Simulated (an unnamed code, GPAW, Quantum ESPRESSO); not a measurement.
## Angle-resolved view of monolayer AlClO

Aim: the bands that angle-resolved photoemission would see on monolayer AlClO, and the vacuum level.

Program: unnamed code, Quantum ESPRESSO 7.5 and GPAW 26.7.0. Level of theory: DFT, LDA, plane-wave PAW, default files, scalar-relativistic, in the first sound run; inputs show where later runs differ. Results are calculated unless marked as measured.

## 1. The starting structure

The structure is orthorhombic, space group Pmmn (No. 59). The conventional cell has a = 3.610 Å, b = 3.620 Å, c = 7.670 Å, α = 90.00°, β = 90.00°, γ = 90.00°. Nearest to Cl lie 2 Al at 2.52 Å. Nearest to Al lie 4 O at 1.81 to 2.06 Å and 2 Cl at 2.52 Å. O has 4 Al at 1.81 to 2.06 Å nearest. Farther neighbours and most contacts between anions are not listed.

## 2. The crystal that the slab is cut from

The crystal itself, as given and without relaxation, is the reference for what the surface changes.

File input.yaml:

```yaml
crystal:
  lattice:
    - [3.61, 0.0, 0.0]
    - [0.0, 3.62, 0.0]
    - [0.0, 0.0, 7.67]
  atoms:
    - { symbol: Cl, position: [0.0, 0.0, 0.7] }
    - { symbol: Cl, position: [0.5, 0.5, 0.3] }
    - { symbol: Al, position: [0.5, 0.0, 0.93] }
    - { symbol: Al, position: [0.0, 0.5, 0.07] }
    - { symbol: O, position: [0.0, 0.0, 0.06] }
    - { symbol: O, position: [0.5, 0.5, 0.94] }
kpoints:
  mp_grid: { grid: [8, 8, 4] }
scf:
  occupations: { method: fermi_dirac, width: 0.02 }
  n_extra_bands: 12
hamiltonian:
  xc: lda
  pseudopotentials: { kind: paw }
output:
  forces: true
  stress: true
  efg: { contact_densities: true }
  dos:
    projected: true
    de: 0.05
    e_range: [-30, 12]
    nscf_kmesh: { grid: [12, 12, 6] }
```

Command:

```bash
$ dft run input.yaml --threads 4 --pin off --max-ram 12288MiB --backend cpu --events-out ev --progress --plain --runs-dir out
```

Numbers of over 12 decimals in the logs are rounded to 6 here.

Log:

```text
scf.n_extra_bands = 12 over 16 filled bands (N_el = 32.0): the run solves 28 bands
Engine: dft, x86_64-unknown-linux-gnu
Pseudopotentials: kind: paw
Pseudopotential: Cl, paw, valence charge 7, recommended cutoff 420 eV (normal), Cl.paw
Pseudopotential: Al, paw, valence charge 3, recommended cutoff 420 eV (normal), Al.paw
Pseudopotential: O, paw, valence charge 6, recommended cutoff 420 eV (normal), O.paw
Functional definition: SPW92
  exchange = slater_x
  correlation = pw_c
Crystal: 6 atoms, lattice volume = 100.233 Å³
Basis set: ecut = 420 eV, 1945 PW (Γ)
Bands: 28, of which v1, the nominal top of the filled ones, is band 16 counted from 1 (15 counted from 0)
Symmetry: 8 space group operations
Space group: Pmmn (ITA 59), of the structure as read, at distance tolerance 4.6e-5 Å
k-points: 75 of 256
Non-local potential: Cl, projectors of the file, l = 0: 2, l = 1: 2, l = 2: 2
Non-local potential: Al, projectors of the file, l = 0: 2, l = 1: 2, l = 2: 1
Non-local potential: O, projectors of the file, l = 0: 2, l = 1: 2, l = 2: 1
PAW form: soft (Blöchl's): semilocal exchange-correlation on the pseudo side does not see the compensation charge
PAW frozen core: Cl, regenerated for the run's functional, and the local potential with it (the file was generated under x = pbe(κ = 0.804, μ = 0.219515), c = pbe(β = 0.066725))
PAW frozen core: Al, regenerated for the run's functional, and the local potential with it (the file was generated under x = pbe(κ = 0.804, μ = 0.219515), c = pbe(β = 0.066725))
PAW frozen core: O, regenerated for the run's functional, and the local potential with it (the file was generated under x = pbe(κ = 0.804, μ = 0.219515), c = pbe(β = 0.066725))
PAW one-centre angular grid: Cl, 110 points (default); XC on 64 Gauss nodes
PAW one-centre angular grid: Al, 110 points (default); XC on 64 Gauss nodes
PAW one-centre angular grid: O, 110 points (default); XC on 64 Gauss nodes
Initial density: superposition of atomic densities (neutral atoms: chi_scale 0, normalization atom), corrected by the library's trained network
Initial wavefunctions: pseudopotential atomic-orbital guess
Functional: x = slater, c = lda
SCF iter   1: F=—  HF=-4232.133162 eV  |F-HF|=—  |Δ(HF+E_count)|=         —  Δρ=1.01e-2  dr2=1.01e-1  ethr=1.77e-3  ⟨swp⟩=6.7  Hψ=11818  notcnv=0  defer=39
preconditioner: auto → none  [insulator: Δε(μ)=3.152 eV  Ē_g=15.371 eV  σ=0.020 eV  W_gap=1.00  n_scr=16 (ndim 8)  ℏωp=21.0 eV  f_vac=0.102  D(μ)=0.00/eV (n_scr^D=0)  ε∞_Penn≈2.9]
SCF iter   2: F=—  HF=-4232.105401 eV  |F-HF|=—  |Δ(HF+E_count)|=   2.78e-2  Δρ=4.80e-3  dr2=1.27e-2  ethr=3.17e-4  ⟨swp⟩=2.0  Hψ=4001  notcnv=0  defer=510
SCF iter   3: F=—  HF=-4232.101742 eV  |F-HF|=—  |Δ(HF+E_count)|=   3.66e-3  Δρ=1.68e-3  dr2=1.54e-3  ethr=3.96e-5  ⟨swp⟩=2.0  Hψ=2946  notcnv=0  defer=510
SCF iter   4: F=—  HF=-4232.101423 eV  |F-HF|=—  |Δ(HF+E_count)|=   3.19e-4  Δρ=5.94e-4  dr2=3.61e-4  ethr=4.83e-6  ⟨swp⟩=2.1  Hψ=2480  notcnv=0  defer=510
SCF iter   5: F=—  HF=-4232.101338 eV  |F-HF|=—  |Δ(HF+E_count)|=   8.48e-5  Δρ=1.22e-4  dr2=4.37e-5  ethr=1.13e-6  ⟨swp⟩=2.8  Hψ=2548  notcnv=0  defer=510
SCF iter   6: F=—  HF=-4232.101330 eV  |F-HF|=—  |Δ(HF+E_count)|=   8.26e-6  Δρ=3.76e-5  dr2=1.94e-6  ethr=1.37e-7  ⟨swp⟩=2.0  Hψ=1971  notcnv=0  defer=510
SCF iter   7: F=—  HF=-4232.101330 eV  |F-HF|=—  |Δ(HF+E_count)|=   2.34e-7  Δρ=9.12e-6  dr2=2.81e-7  ethr=6.06e-9  ⟨swp⟩=2.8  Hψ=2832  notcnv=0  defer=510
SCF iter   8: F=-4232.101330 eV  HF=-4232.101330 eV  |F-HF|=2.17e-8  |Δ(HF+E_count)|=   6.49e-8  Δρ=2.96e-6  dr2=2.48e-8  ethr=3.13e-10  ⟨swp⟩=10.3  Hψ=10288  notcnv=0
SCF 1 converged in 8 iterations: F = -4232.101330 eV  dr2 = 2.48e-8
  greatest PAW one-centre occupation: 0.898 electrons in one spin orbital (limit 2), on the Cl atom at site 1 (counted from 0), in its partial waves of l = 0
NSCF: frozen V_eff on 196 k-points
SCF converged after 8 iterations
Free energy (F): -4232.101330 eV
Harris-Foulkes:  -4232.101330 eV  (|F-HF|=2.17e-8)
Internal energy: -4232.101330 eV  (E = F + TS)
E sigma→0 (E₀):  -4232.101330 eV
Fermi energy:    4.634975 eV
--- Per-component energies (eV) ---
  E_band       = -113.646206
  E_kinetic    = 724.291708
  E_local      = -1874.205872  (includes V_loc(G=0)·N_el)
  E_nonlocal   = 178.350733
  E_hartree    = 712.971649
  E_xc         = -436.769729
  E_vxc        = -489.866046  (∫ρ·V_xc dr)
  E_paw        = -2431.311535  (= ΣΔE_a)
  E_vpaw       = -78.162815  (= ΣTr[D̂ρ^β])
  E_aug_tail   = 0.005302  (compensation charges beyond the density's cutoff)
  E_ewald      = -1106.119845
  E_core_change = 0.686260  (= ΣΔE_core)
  E_smearing   = -0.000000  (= −TS)
  E_closure    = -0.000000  (closes the sum)
  Σ components = -4232.101330   (vs F -4232.101330, Δ=0.00e0)
--- Forces (eV/Å), atoms counted from 1 ---
  atom   1  Cl     0.00000000     0.00000000     0.74643626
  atom   2  Cl     0.00000000    -0.00000000    -0.74643626
  atom   3  Al     0.00000000    -0.00000000    -2.69195113
  atom   4  Al     0.00000000     0.00000000     2.69195113
  atom   5  O      0.00000000    -0.00000000    -0.77760543
  atom   6  O      0.00000000     0.00000000     0.77760543
  max |Σ_I F_I| component: 0.00e0 eV/Å
--- Stress (GPa, compression-positive) ---
      -19.071091       0.000000      -0.000000
        0.000000      -1.193746      -0.000000
       -0.000000      -0.000000      -2.997760
  P = ⅓ Tr σ = -7.7542 GPa (-77.542 kbar)
--- PAW observables at the nuclei: V_zz in 10²¹ V/m², potentials from the cell's mean, atoms counted from 1 ---
  atom   1  Cl V_zz =   -10.375971   η = 0.8218   by run symmetry: allowed
            electrostatic potential = -1774.714999 V   contact ρ = 23906.827917 e/Å³
  atom   2  Cl V_zz =   -10.375971   η = 0.8218   by run symmetry: allowed
            electrostatic potential = -1774.714999 V   contact ρ = 23906.827917 e/Å³
  atom   3  Al V_zz =    -4.272425   η = 0.5394   by run symmetry: allowed
            electrostatic potential = -1223.505056 V   contact ρ = 9978.416828 e/Å³
  atom   4  Al V_zz =    -4.272425   η = 0.5394   by run symmetry: allowed
            electrostatic potential = -1223.505056 V   contact ρ = 9978.416828 e/Å³
  atom   5  O  V_zz =    -7.915201   η = 0.0614   by run symmetry: allowed
            electrostatic potential = -617.658739 V   contact ρ = 2123.196308 e/Å³
  atom   6  O  V_zz =    -7.915201   η = 0.0614   by run symmetry: allowed
            electrostatic potential = -617.658739 V   contact ρ = 2123.196308 e/Å³
--- Band table (eV; the first three rows and the last of 75) ---
  k-point 0: bands = [... 12 lower, 2.0997, 2.6688, 2.7835, 2.7853, 6.2594, 6.6522, 9.6278, 9.8099, ... 8 higher]
  k-point 1: bands = [... 12 lower, 2.1748, 2.3843, 2.6840, 2.8889, 6.4874, 6.6646, 9.4646, 9.7044, ... 8 higher]
  k-point 2: bands = [... 12 lower, 1.9996, 2.2209, 2.6436, 2.9335, 6.6472, 6.7577, 9.2342, 9.6444, ... 8 higher]
  k-point 74: bands = [... 12 lower, 1.7692, 1.7692, 2.0291, 2.0291, 9.3714, 9.3714, 10.5778, 10.5778, ... 8 higher]
```

It took 7.9 s on 4 threads of AMD EPYC 9R14 (Zen 4), shared host; peak memory 0.58 GiB; 19 s of CPU time.

In the SCF lines HF is the Harris–Foulkes energy and dr2 the Hartree energy of the density residual, in eV; the loop may stop once dr2 is under the threshold and the program's other checks hold. Hψ counts applications of the Hamiltonian.

Numbers from this step:

```yaml
free_energy: -4232.1013 eV
fermi_energy: 4.635 eV
symmetry_operations: 8
pressure: -7.754 GPa
gap_on_the_k_mesh: 3.288 eV
zero_of_energy: valence-band maximum
share_of_occupied_states_in_no_projected_shell: 0.0078 of the occupied states in the window
```

This run's widths, added to any smearing of the DOS itself: Gaussian 0.3 eV, Lorentzian 0.05 eV plus 0.08 an eV of depth. Table of intensity by binding energy, zero at the valence-band maximum; values in % of the maximum within 13 eV:

| binding energy (eV) | 21.2 eV | 100 eV | 1486.7 eV | 2150 eV | 5414.7 eV |
| --- | --- | --- | --- | --- | --- |
| -1 | 1.06 | 1.30 | 1.17 | 0.971 | 0.559 |
| 0 | 21.7 | 20.2 | 23.4 | 18.2 | 8.22 |
| 1 | 91.7 | 90.4 | 94.0 | 73.2 | 33.1 |
| 2 | 38.9 | 40.9 | 42.2 | 33.5 | 16.5 |
| 3 | 9.91 | 14.3 | 6.09 | 4.80 | 2.47 |
| 4 | 45.7 | 73.0 | 17.4 | 13.2 | 6.47 |
| 5 | 28.4 | 46.4 | 14.9 | 12.2 | 7.62 |
| 6 | 18.2 | 31.4 | 9.93 | 8.39 | 5.62 |
| 7 | 14.6 | 25.9 | 9.00 | 7.83 | 5.55 |
| 8 | 13.4 | 23.8 | 8.99 | 8.00 | 5.93 |
| 9 | 3.38 | 6.39 | 4.05 | 3.88 | 3.28 |
| 10 | 1.03 | 2.68 | 4.17 | 4.25 | 3.99 |
| 11 | 0.552 | 2.75 | 7.74 | 8.09 | 7.89 |
| 12 | - | 6.15 | 23.9 | 25.3 | 25.2 |
| 13 | - | 22.0 | 94.3 | 100 | 100 |
| 14 | - | 7.11 | 28.4 | 30.0 | 29.7 |
| 15 | - | 3.00 | 9.56 | 9.86 | 9.33 |
| 16 | - | 2.79 | 6.71 | 6.59 | 5.66 |
| 17 | - | 4.59 | 9.03 | 8.42 | 6.37 |
| 18 | - | 12.4 | 22.3 | 20.3 | 14.1 |
| 19 | - | 21.0 | 37.1 | 33.5 | 23.0 |
| 20 | - | 12.2 | 21.9 | 19.8 | 13.7 |
| 21 | - | 4.52 | 8.18 | 7.44 | 5.24 |

Maxima picked by a test of local sharpness, so broad peaks and shoulders can be missing; peaks within 0.45 eV of a curve's cut are left out. Valence peaks, by row:

| photon energy (eV) | binding energy (eV) | height (% of the maximum within 13 eV) | main shell | its share (%) |
| --- | --- | --- | --- | --- |
| 21.2 | 7.531 | 16.75 | O 2p | 95.33 |
| 21.2 | 3.931 | 46.74 | O 2p | 87.71 |
| 21.2 | 0.8309 | 100 | Cl 3p | 85.01 |
| 100 | 18.93 | 21.07 | O 2s | 93.03 |
| 100 | 13.03 | 22.1 | Cl 3s | 88.54 |
| 100 | 7.531 | 29.67 | O 2p | 89.37 |
| 100 | 3.931 | 74.74 | O 2p | 91.06 |
| 100 | 2.131 | 41.54 | Cl 3p | 65.26 |
| 100 | 0.8309 | 100 | Cl 3p | 73.95 |
| 1487 | 18.93 | 37.34 | O 2s | 94.25 |
| 1487 | 13.03 | 94.88 | Cl 3s | 97.07 |
| 1487 | 7.581 | 10.33 | O 2p | 28.24 |
| 1487 | 3.981 | 17.46 | O 2p | 42.4 |
| 1487 | 0.8809 | 100 | Cl 3p | 94.77 |
| 2150 | 18.93 | 33.66 | O 2s | 93.8 |
| 2150 | 13.03 | 100.8 | Cl 3s | 97.57 |
| 2150 | 7.581 | 9.06 | Al 3s | 32.07 |
| 2150 | 4.631 | 13.85 | Cl 3p | 33.23 |
| 2150 | 0.8809 | 77.8 | Cl 3p | 94.62 |
| 5415 | 18.93 | 23.1 | O 2s | 92.29 |
| 5415 | 13.03 | 100.8 | Cl 3s | 98.38 |
| 5415 | 7.631 | 6.541 | Al 3s | 39.08 |
| 5415 | 4.731 | 8.231 | Cl 3s | 43.78 |
| 5415 | 0.8809 | 35.07 | Cl 3p | 92.65 |

Recipe: projected DOS times atomic cross section and asymmetry factor (unpolarised light, 54.7° from the beam), occupied states only, Fermi edge at 300 K, a Lorentzian width of 0.05 eV growing by 0.08 eV per eV of binding energy, and a resolution of 0.3 eV. Curves are cut 10 eV under the photon energy, above any shell that the free atom's threshold puts out of reach, or at the lower edge of the window: 11.2 eV at 21.2 eV, 21.6 eV at 100 eV, 21.6 eV at 1486.7 eV, 21.6 eV at 2150 eV and 21.6 eV at 5414.7 eV. Matrix elements of the solid and inelastic losses aren't modelled, nor non-dipole terms, which matter above 3 keV.

How the area divides among the shells (%):

| shell | 21.2 eV | 100 eV | 1486.7 eV | 2150 eV | 5414.7 eV |
| --- | --- | --- | --- | --- | --- |
| Cl 3s | 0.0 | 8.1 | 35.7 | 42.0 | 57.2 |
| Cl 3p | 51.0 | 26.7 | 32.2 | 27.5 | 16.4 |
| Al 3s | 0.2 | 0.9 | 2.9 | 3.2 | 3.7 |
| Al 3p | 0.2 | 1.7 | 0.8 | 0.6 | 0.3 |
| O 2s | 0.0 | 13.8 | 23.4 | 23.1 | 21.1 |
| O 2p | 48.6 | 48.7 | 5.1 | 3.5 | 1.3 |

(Part 1 of 8 ends here.)

[Logs are printed without paths, hosts, clocks, repeated set-up lines and the standing remarks that a program may print on its own settings, such as how far it seeks lower states.]

[Hosts, paths, dates, database ids (printed as entryN), source tags and the programs' standing remarks are cut or masked in the printed files.]

[Maps of the electrostatic potential energy from the unnamed code leave out the sawtooth potential of an applied field or a dipole correction, so their vacuum need not be flat; work functions include it.]
